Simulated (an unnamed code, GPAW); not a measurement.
# Optical response of a layer of SnS2 (model structure), part 2 of 2

Aim: how much light one layer of SnS2 (model structure) absorbs, and at which energies. The structure is a model built here, which may or may not match a known phase. The cell is first relaxed with the unnamed code.

GPAW 26.7.0; DFT, PBE, plane-wave PAW (GPAW data sets), scalar-relativistic, RPA, optical limit.

So far: The starting structure; Relaxation.

## Step 3: Ground state

First the ground state: is it a metal or has it a gap?

This step: DFT, PBE, plane-wave PAW (GPAW data sets), scalar-relativistic, ground state (GPAW 26.7.0).

The cell differs from the one that the last finished run ended in (c 29.711 → 18.810 Å).

Contents of gs.py:

```python
from ase import Atoms
from ase.dft.bandgap import bandgap
from gpaw import GPAW, PW, FermiDirac

atoms = Atoms(['Sn', 'S', 'S'],
              cell=[[3.784189341600, 0.000000000000, 0.000000000000],
                    [0.000000000000, 3.784189341600, 0.000000000000],
                    [0.000000000000, 0.000000000000, 18.809971540000]],
              scaled_positions=[[0.000000000000, 0.500000000000, 0.500000000000],
                                [1.000000000000, 0.000000000000, 0.581797227200],
                                [0.500000000000, 0.500000000000, 0.418202772800]],
              pbc=[True, True, False])
atoms.calc = GPAW(mode=PW(500), xc='PBE', kpts={'size': (6, 6, 1), 'gamma': True},
                  occupations=FermiDirac(0.05), maxiter=150, txt='gs.txt')
print('energy (eV)', atoms.get_potential_energy())
print('Fermi level (eV)', atoms.calc.get_fermi_level())
print('valence electrons', atoms.calc.get_number_of_electrons())
print('gap (eV)', bandgap(atoms.calc, output=None)[0])
print('direct gap (eV)', bandgap(atoms.calc, direct=True, output=None)[0])
atoms.calc.write('gs.gpw')
```

Launch:

```
$ OMP_NUM_THREADS=1 python gs.py
```

Numbers of over 12 decimals in the logs are rounded to 6 here.

The program printed:

```text
__  _  _
 | _ |_)|_||  |
 |__||  | ||/\| - 26.7.0

Versions:
  Python: 3.12.14
  ASE:    3.29.0
  Numpy:  2.5.5
  Scipy:  1.18.1
  Libxc:  7.0.0

Input parameters:
  mode=PW(ecut=500.0),
  kpts=MonkhorstPack(size=(6, 6, 1), gamma=True),
  maxiter=150,
  occupations=Occupations(name='fermi-dirac', width=0.05, fixmagmom=False),
  xc=XC(name='PBE')

Diagonalizing LCAO Hamiltonian
Converting LCAO to pw mode
   .--------.
  /|        |
 * |        |
 | |        |
 | |        |
 | |        |
 | |        |
 | |        |
 | |        |
 | |        |
 | |        |
 | |        |
 SSn        |
 | |        |
 | |   S    |
 | |        |
 | |        |
 | |        |
 | |        |
 | |        |
 | |        |
 | |        |
 | |        |
 | .--------.
 |/        /
 *--------*

Atoms  # Å, Bohr magnetons
|   | symbol |        x |        y |         z |    initial magnetic moments |
| 0 |     Sn | 0.000000 | 1.892095 |  9.404986 | ( 0.0000,  0.0000,  0.0000) |
| 1 |      S | 3.784189 | 0.000000 | 10.943589 | ( 0.0000,  0.0000,  0.0000) |
| 2 |      S | 1.892095 | 1.892095 |  7.866382 | ( 0.0000,  0.0000,  0.0000) |

Unit cell  # Å
| periodic |        x |        y |         z |   lengths |    angles |
|      yes | 3.784189 | 0.000000 |  0.000000 |  3.784189 | 90.000000 |
|      yes | 0.000000 | 3.784189 |  0.000000 |  3.784189 | 90.000000 |
|       no | 0.000000 | 0.000000 | 18.809972 | 18.809972 | 90.000000 |

Number of symmetries: 4
Symmetry operations  # r_c * U_cc + t_c -> r_c
|   | kind |            matrix            |
| 0 |  E   |  1, 0, 0,  0, 1, 0,  0, 0, 1 |
| 1 |  σ   |  1, 0, 0,  0,-1, 0,  0, 0, 1 |
| 2 |  σ   | -1, 0, 0,  0, 1, 0,  0, 0, 1 |
| 3 |  C2  | -1, 0, 0,  0,-1, 0,  0, 0, 1 |

BZ-sampling:
  Number of BZ points: 36
  Number of IBZ points: 16

  Monkhorst-Pack size: [6, 6, 1]
  Monkhorst-Pack shift: [0.083333, 0.083333, 0.0]

K-points  # in reciprocal-cell coordinates
|     |                                coordinates |     weight |
|   0 | (  0.00000000,   0.00000000,   0.00000000) | 0.02777778 |
|   1 | (  0.00000000,   0.16666667,   0.00000000) | 0.05555556 |
|   2 | (  0.00000000,   0.33333333,   0.00000000) | 0.05555556 |
|   3 | (  0.00000000,   0.50000000,   0.00000000) | 0.02777778 |
|   4 | (  0.16666667,   0.00000000,   0.00000000) | 0.05555556 |
|   5 | (  0.16666667,   0.16666667,   0.00000000) | 0.11111111 |
|   6 | (  0.16666667,   0.33333333,   0.00000000) | 0.11111111 |
|   7 | (  0.16666667,   0.50000000,   0.00000000) | 0.05555556 |
|   8 | (  0.33333333,   0.00000000,   0.00000000) | 0.05555556 |
|   9 | (  0.33333333,   0.16666667,   0.00000000) | 0.11111111 |
| ... |                                            |            |
|  15 | (  0.50000000,   0.50000000,   0.00000000) | 0.02777778 |

Plane wave coefficients: 6878
Cutoff: 500.0 eV

Spin-components: 1 (collinear spins)
Bands:           17
Projectors:      16
Spin-degeneracy: 2
Datatype:        complex128

Parallelization:
  kpt:    1
  domain: 1
  band:   1

Density:
  Valence electrons: 26.0
  Components: 1
  Grid points: [20 20 98]
  Charge: 0.0  # |e|

Potential:
  Grid points: [20 20 98]

species:
  Sn:
    name:    Tin
    id:
    Z:       50.0
    valence: 14
    core:    36
    charge:  0.0  # [|e|]
    compensation charges:
      type: gauss
      rc: 0.38  # [Å]
      lmax: 2
    cutoffs:
      filter: 2.23  # [Å]
      core: 2.35  # [Å]
    projectors
    | kind |    occ | energy [eV] | rcut [Å] |
    |   5s |  2.000 |     -10.538 |    1.201 |
    |   5p |  2.000 |      -3.696 |    1.270 |
    |   4d | 10.000 |     -25.845 |    1.185 |
    |    s |        |      16.674 |    1.201 |
    |    p |        |      23.515 |    1.270 |
    |    d |        |       1.367 |    1.185 |

    Using partial waves for Sn as LCAO basis

  S:
    name:    Sulfur
    id:
    Z:       16.0
    valence: 6
    core:    10
    charge:  0.0  # [|e|]
    compensation charges:
      type: gauss
      rc: 0.24  # [Å]
      lmax: 2
    cutoffs:
      filter: 1.77  # [Å]
      core: 1.66  # [Å]
    projectors
    | kind |    occ | energy [eV] | rcut [Å] |
    |   3s |  2.000 |     -17.254 |    0.974 |
    |   3p |  4.000 |      -7.008 |    0.979 |
    |    s |        |       9.957 |    0.974 |
    |    p |        |      20.203 |    0.979 |
    |    d |        |       0.000 |    0.900 |

    Using partial waves for S as LCAO basis

Reference energy: -189725.933102  # eV

eigensolver:
  PPCG
  Converge bands: occupied
  niter=2

density mixing:
  MSR1-Mixer
  Pratt-step length: 0.05
  Maximum mixing coefficient: 0.75
  Old densities: 10
  SVD Regularization: 0.005
  Good broyden scale: 1.0
  Trust region scale: 1.0
  Backstep threshold: 4.0
  History deletion threshold: 6.0
  Fourier metric: weight=20.0, sigma=0.015

occupation numbers:
  Fermi-Dirac:
    width: 0.0500  # eV

poisson solver:
  ecut: 4000.0  # eV

xc functional:
  name: PBE with 2 nearest neighbor stencil

convergence criteria:
- Maximum [total energy] change in last 3 cyles: 0.0005 eV / valence electron
- Maximum integral of absolute [dens]ity change: 0.0001 electrons / valence electron
- Maximum integral of absolute [eigenst]ate change: 4e-08 eV^2 / valence electron
maximum number of iterations: 150

SCF iterations
|iter     |      energy | eigst |  dens |
|iter:   1||  -13.808712 | +0.14 |       |
|iter:   2||  -13.677358 | -1.35 | -1.07 |
|iter:   3||  -13.180817 | -1.44 | -1.12 |
|iter:   4||  -13.149039 | -2.32 | -1.54 |
|iter:   5||  -13.148192 | -3.33 | -1.93 |
|iter:   6||  -13.148166c| -3.87 | -2.47 |
|iter:   7||  -13.148183c| -5.03 | -3.15 |
|iter:   8||  -13.148188c| -5.83 | -3.72 |
|iter:   9||  -13.148189c| -6.67 | -4.39c|
|iter:  10||  -13.148189c| -7.60c| -5.17c|

Converged in 10 steps
Energy contributions relative to reference atoms: (reference = -189725.933102)

Energy contributions:
  Kinetic:          17.295213
  Coulomb:         -17.263726
  Zero:              0.091183
  External:          0.000000
  Xc:              -13.270859
  Entropy:          -0.000000
  Spinorbit:         0.000000
  ----------------------------
  Free energy:     -13.148189
  Extrapolated:    -13.148189

dipole moment: (-24.787907, -12.157251, 0.000014)  # |e|*Ang

Fermi level: -2.555
Eigenvalues  # (at kpt = [0.000, 0.000, 0.000])
| band index |      eig [eV] | occ [0-2] |
|          0 |       -24.743 |     2.000 |
|        ... |               |           |
|          5 |       -16.515 |     2.000 |
|          6 |       -15.126 |     2.000 |
|          7 |        -8.530 |     2.000 |
|          8 |        -5.671 |     2.000 |
|          9 |        -5.671 |     2.000 |
|         10 |        -4.828 |     2.000 |
|         11 |        -3.567 |     2.000 |
|         12 |        -3.567 |     2.000 |
|         13 |        -1.868 |     0.000 |
|         14 |        -0.843 |     0.000 |
|         15 |         2.686 |     0.000 |
|         16 |         2.686 |     0.000 |

Gap: 1.429 eV
Transition (v -> c):
  (s=0, k=3, n=12, [0.00, 0.50, 0.00]) -> (s=0, k=0, n=13, [0.00, 0.00, 0.00])
Direct/indirect transitions are different
Direct gap: 1.700 eV
Transition at: (s=0, k=0, n=12, [0.00, 0.00, 0.00])
vacuum-level: 2.820  # V

--- standard output ---
energy (eV) -13.148189
Fermi level (eV) -2.555127
valence electrons 26.0
gap (eV) 1.429117
direct gap (eV) 1.699735
```

Numbers from this step:

* energy: -13.15 eV
* Fermi energy: -2.555 eV
* gap on the k-mesh: 1.429 eV
* direct gap on the mesh: 1.700 eV
* electrons: 26

There is a gap, 1.43 eV on this mesh (points off the mesh can give less), so no carriers' term is needed.

## Step 4: Bands for the response

At the fixed density, many empty bands are solved on the mesh of the response, since the spectrum sums over them.

This step: DFT, PBE, plane-wave PAW (GPAW data sets), scalar-relativistic, bands at fixed density (GPAW 26.7.0).

Contents of nscf.py:

```python
from ase.dft.bandgap import bandgap
from gpaw import GPAW, FermiDirac

calc = GPAW('gs.gpw').fixed_density(kpts={'size': (15, 15, 1), 'gamma': True}, nbands=61, convergence={'bands': 55},
                                    occupations=FermiDirac(0.001), txt='nscf.txt')
print('gap (eV)', bandgap(calc, output=None)[0])
print('direct gap (eV)', bandgap(calc, direct=True, output=None)[0])
print('top band over the Fermi level (eV)', min(calc.get_eigenvalues(kpt=k)[54] for k in range(len(calc.get_ibz_k_points()))) - calc.get_fermi_level())
calc.write('full.gpw', mode='all')
```

Launch:

```
$ OMP_NUM_THREADS=1 python nscf.py
```

The program printed:

```text
Diagonalizing LCAO Hamiltonian
Converting LCAO to pw mode
convergence criteria:
- Maximum integral of absolute [eigenst]ate change: 4e-08 eV^2 / valence electron
maximum number of iterations: 150

SCF iterations
|iter     |      energy | eigst |  dens |
|iter:   1||             | +3.64 |       |
|iter:   2||             | +2.21 |       |
|iter:   3||             | +1.28 |       |
|iter:   4||             | +0.16 |       |
|iter:   5||             | -0.82 |       |
|iter:   6||             | -1.67 |       |
|iter:   7||             | -2.45 |       |
|iter:   8||             | -3.20 |       |
|iter:   9||             | -3.91 |       |
|iter:  10||             | -4.60 |       |
|iter:  11||             | -5.26 |       |
|iter:  12||             | -5.89 |       |
|iter:  13||             | -6.48 |       |
|iter:  14||             | -6.98 |       |
|iter:  15||             | -7.39 |       |
|iter:  16||             | -7.68c|       |
SCF steps: 16
  __  _  _
 | _ |_)|_||  |
 |__||  | ||/\| - 26.7.0

Versions:
  Python: 3.12.14
  ASE:    3.29.0
  Numpy:  2.5.5
  Scipy:  1.18.1
  Libxc:  7.0.0

Input parameters:
  mode=PW(ecut=500.0),
  convergence={'bands': 55},
  gpts=array([20, 20, 98]),
  kpts=MonkhorstPack(size=(15, 15, 1), gamma=True),
  maxiter=150,
  nbands=61,
  occupations=Occupations(name='fermi-dirac', width=0.001, fixmagmom=False),
  parallel={},
  xc=XC(name='PBE')

--- standard output ---
gap (eV) 1.432506
direct gap (eV) 1.699735
top band over the Fermi level (eV) 17.417749
```

This step gave:

- gap on the k-mesh: 1.433 eV

## Step 5: Dielectric function, RPA

Local fields let the induced charge screen the field inside the cell, which as a rule lowers ε, most along directions where the density is uneven.

This step: DFT, PBE, plane-wave PAW (GPAW data sets), scalar-relativistic, RPA, optical limit (GPAW 26.7.0).

Contents of df.py:

```python
from gpaw.response.df import DielectricFunction

df = DielectricFunction('full.gpw', frequencies={'type': 'nonlinear', 'domega0': 0.03, 'omega2': 8},
                        ecut=60,
                        eta=0.1,
                        nbands=55,
                        truncation='2D',
                        txt='df.txt')
for direction in ['x', 'z']:
    df.get_polarizability(xc='RPA', direction=direction, filename=f'df_{direction}.csv')
```

Launch:

```
$ OMP_NUM_THREADS=1 python df.py
```

The program printed:

```text
Using integrator: PointIntegrator
NonLinearFrequencyDescriptor(from 0.000 to 41.402 eV, 440 points)
Nonperiodic BCs:  [False False  True]
Using integrator: PointIntegrator
NonLinearFrequencyDescriptor(from 0.000 to 41.402 eV, 440 points)
Nonperiodic BCs:  [False False  True]

Calculating chi0 body with:
    Ground state adapter containing:
    Number of spins: 1
    Number of kpoints: 225
    Number of irreducible kpoints: 64
    Number of completely occupied states: 13
    Number of partially occupied states: 13

    Linear response parametrization:
    q_c: [0.0, 0.0, 0.0]
    Number of frequency points: 440
    Planewave cutoff: 60.0
    Number of bands: 55
    Number of planewaves: 307
    Broadening (eta): 0.1

Integrating chi0 body.

Symmetries of q_c:
    Direct symmetries (Uq -> q): 4
    Indirect symmetries (TUq -> q): 4
In total 8 allowed symmetries.

64 groups of equivalent kpoints. 71.555556% reduction.

Integral kind: spectral function

Calculating chi0 optical extensions with:
    Ground state adapter containing:
    Number of spins: 1
    Number of kpoints: 225
    Number of irreducible kpoints: 64
    Number of completely occupied states: 13
    Number of partially occupied states: 13

    Linear response parametrization:
    Number of frequency points: 440
    Planewave cutoff: 60.0
    Number of bands: 55
    Number of planewaves: 307
    Broadening (eta): 0.1
Integrating chi0 head and wings.

Symmetries of q_c:
    Direct symmetries (Uq -> q): 4
    Indirect symmetries (TUq -> q): 4
In total 8 allowed symmetries.

64 groups of equivalent kpoints. 71.555556% reduction.

Integral kind: spectral function wings
```

Read-outs, printed or worked out from the files:

* static polarisability along x: 2.062 Å
* strongest absorbance peak: 5.129 eV
* peak absorbance: 12.80 %

The absorbance of the free sheet, E ∥ x has structure finer than the step of the table below, so its rows give means over 0.25 eV, whole bins alone (the curve runs from 0 to 15.0 eV). Peaks (eV: height): 4.068: 9.75, 4.380: 10.5, 5.125: 12.8, 5.765: 9.97, 8.269: 10.1, 9.218: 8.52, 11.328: 6.69.

Values under the direct gap are tails of Lorentzian lines. Table of absorbance of the free sheet, E ∥ x by photon energy; means over each step:

| photon energy (eV) | absorbance of the free sheet, E ∥ x (%) |
| --- | --- |
| 0.25 | 0.00103 |
| 0.50 | 0.00411 |
| 0.75 | 0.0102 |
| 1.00 | 0.0217 |
| 1.25 | 0.0469 |
| 1.50 | 0.140 |
| 1.75 | 0.594 |
| 2.00 | 1.11 |
| 2.25 | 0.949 |
| 2.50 | 0.507 |
| 2.75 | 0.553 |
| 3.00 | 0.714 |
| 3.25 | 1.17 |
| 3.50 | 1.59 |
| 3.75 | 4.00 |
| 4.00 | 8.30 |
| 4.25 | 8.76 |
| 4.50 | 7.94 |
| 4.75 | 6.05 |
| 5.00 | 10.6 |
| 5.25 | 10.7 |
| 5.50 | 7.93 |
| 5.75 | 9.42 |
| 6.00 | 7.14 |
| 6.25 | 6.45 |
| 6.50 | 7.64 |
| 6.75 | 8.22 |
| 7.00 | 7.83 |
| 7.25 | 7.70 |
| 7.50 | 7.59 |
| 7.75 | 8.45 |
| 8.00 | 9.31 |
| 8.25 | 9.80 |
| 8.50 | 8.28 |
| 8.75 | 6.54 |
| 9.00 | 6.90 |
| 9.25 | 8.23 |
| 9.50 | 7.26 |
| 9.75 | 6.29 |
| 10.00 | 5.46 |
| 10.25 | 4.80 |
| 10.50 | 4.84 |
| 10.75 | 5.26 |
| 11.00 | 5.62 |
| 11.25 | 6.16 |
| 11.50 | 6.29 |
| 11.75 | 6.07 |
| 12.00 | 5.53 |
| 12.25 | 5.08 |
| 12.50 | 4.46 |
| 12.75 | 3.66 |
| 13.00 | 3.44 |
| 13.25 | 3.38 |
| 13.50 | 3.06 |
| 13.75 | 2.95 |
| 14.00 | 2.79 |
| 14.25 | 2.61 |
| 14.50 | 2.51 |
| 14.75 | 2.59 |

The Im polarisability per area has structure finer than the step of the table below, so its rows give means over 0.5 eV, whole bins alone (the curve runs from 0 to 15.0 eV). Peaks (eV: height): E ∥ x 1.99: 0.979, 4.07: 4.19, 4.38: 4.21, 5.12: 4.52, 5.71: 3.05, 6.60: 2.25; E ∥ z 14.49: 0.568.

Values under the direct gap are tails of Lorentzian lines. Im polarisability per area against photon energy; means over each step:

| photon energy (eV) | E ∥ x (Å) | E ∥ z (Å) |
| --- | --- | --- |
| 0.5 | 0.0128 | 2.0e-4 |
| 1.0 | 0.0350 | 4.2e-4 |
| 1.5 | 0.191 | 7.0e-4 |
| 2.0 | 0.791 | 0.00122 |
| 2.5 | 0.382 | 0.00228 |
| 3.0 | 0.403 | 0.00818 |
| 3.5 | 0.847 | 0.0151 |
| 4.0 | 3.21 | 0.0195 |
| 4.5 | 2.88 | 0.0246 |
| 5.0 | 3.51 | 0.0257 |
| 5.5 | 2.74 | 0.0173 |
| 6.0 | 2.14 | 0.0328 |
| 6.5 | 1.98 | 0.0479 |
| 7.0 | 1.94 | 0.0682 |
| 7.5 | 1.76 | 0.0839 |
| 8.0 | 2.00 | 0.0625 |
| 8.5 | 1.69 | 0.0780 |
| 9.0 | 1.33 | 0.100 |
| 9.5 | 1.31 | 0.103 |
| 10.0 | 0.917 | 0.144 |
| 10.5 | 0.769 | 0.154 |
| 11.0 | 0.844 | 0.180 |
| 11.5 | 0.926 | 0.175 |
| 12.0 | 0.772 | 0.243 |
| 12.5 | 0.581 | 0.286 |
| 13.0 | 0.434 | 0.316 |
| 13.5 | 0.373 | 0.313 |
| 14.0 | 0.322 | 0.484 |
| 14.5 | 0.283 | 0.539 |

The Re polarisability per area by photon energy:

| photon energy (eV) | E ∥ x (Å) | E ∥ z (Å) |
| --- | --- | --- |
| 0.0 | 2.06 | 0.352 |
| 0.5 | 2.09 | 0.353 |
| 1.0 | 2.20 | 0.354 |
| 1.5 | 2.50 | 0.357 |
| 2.0 | 2.25 | 0.361 |
| 2.5 | 2.10 | 0.367 |
| 3.0 | 2.68 | 0.378 |
| 3.5 | 3.47 | 0.378 |
| 4.0 | 3.82 | 0.386 |
| 4.5 | 0.270 | 0.390 |
| 5.0 | 2.19 | 0.390 |
| 5.5 | 0.194 | 0.403 |
| 6.0 | -0.413 | 0.423 |
| 6.5 | 0.431 | 0.430 |
| 7.0 | -0.113 | 0.458 |
| 7.5 | 0.0123 | 0.421 |
| 8.0 | -0.0951 | 0.433 |
| 8.5 | -0.903 | 0.477 |
| 9.0 | -0.385 | 0.476 |
| 9.5 | -0.863 | 0.505 |
| 10.0 | -0.791 | 0.508 |
| 10.5 | -0.489 | 0.525 |
| 11.0 | -0.463 | 0.520 |
| 11.5 | -0.610 | 0.557 |
| 12.0 | -0.685 | 0.605 |
| 12.5 | -0.734 | 0.569 |
| 13.0 | -0.593 | 0.574 |
| 13.5 | -0.560 | 0.644 |
| 14.0 | -0.490 | 0.677 |
| 14.5 | -0.412 | 0.558 |

## Step 6: Summary of results

```
static polarisability along x : 2.06 Å
strongest absorbance peak     : 5.13 eV
peak absorbance               : 12.8 %
```

In words: At this level (PBE, RPA) the SnS2 sheet has a static in-plane polarisability of 2.06 Å and absorbs 1.0 % of green light at normal incidence. In the base run the highest peak of the absorbance is 12.8 % of normally incident light, at 5.13 eV (E ∥ x, up to 15 eV). On the mesh the gap is 1.43 eV and the least direct gap 1.70 eV, so on this mesh the band edges lie at different points. Excitons and phonon-assisted transitions are missing; PBE gaps are as a rule too small, which pulls the onset down and the polarisability up. Spin-orbit coupling is left out although heavy atoms are present. The sum runs over mesh points, so small or evenly spaced maxima can still be ripples of the mesh. GPAW gives the polarisability directly, with the Coulomb interaction cut off across the sheet. Besides steps told in other documents, this task had 1 run with a known fault of program or setting; those not told in a step above aren't shown.

[Machine, clock and banner lines and Python warnings are left out of the logs.]

[Logs are printed without paths, hosts, clocks, repeated set-up lines and the standing remarks that a program may print on its own settings, such as how far it seeks lower states.]

[Hosts, paths, dates, database ids (printed as entryN), source tags and the programs' standing remarks are cut or masked in the printed files.]
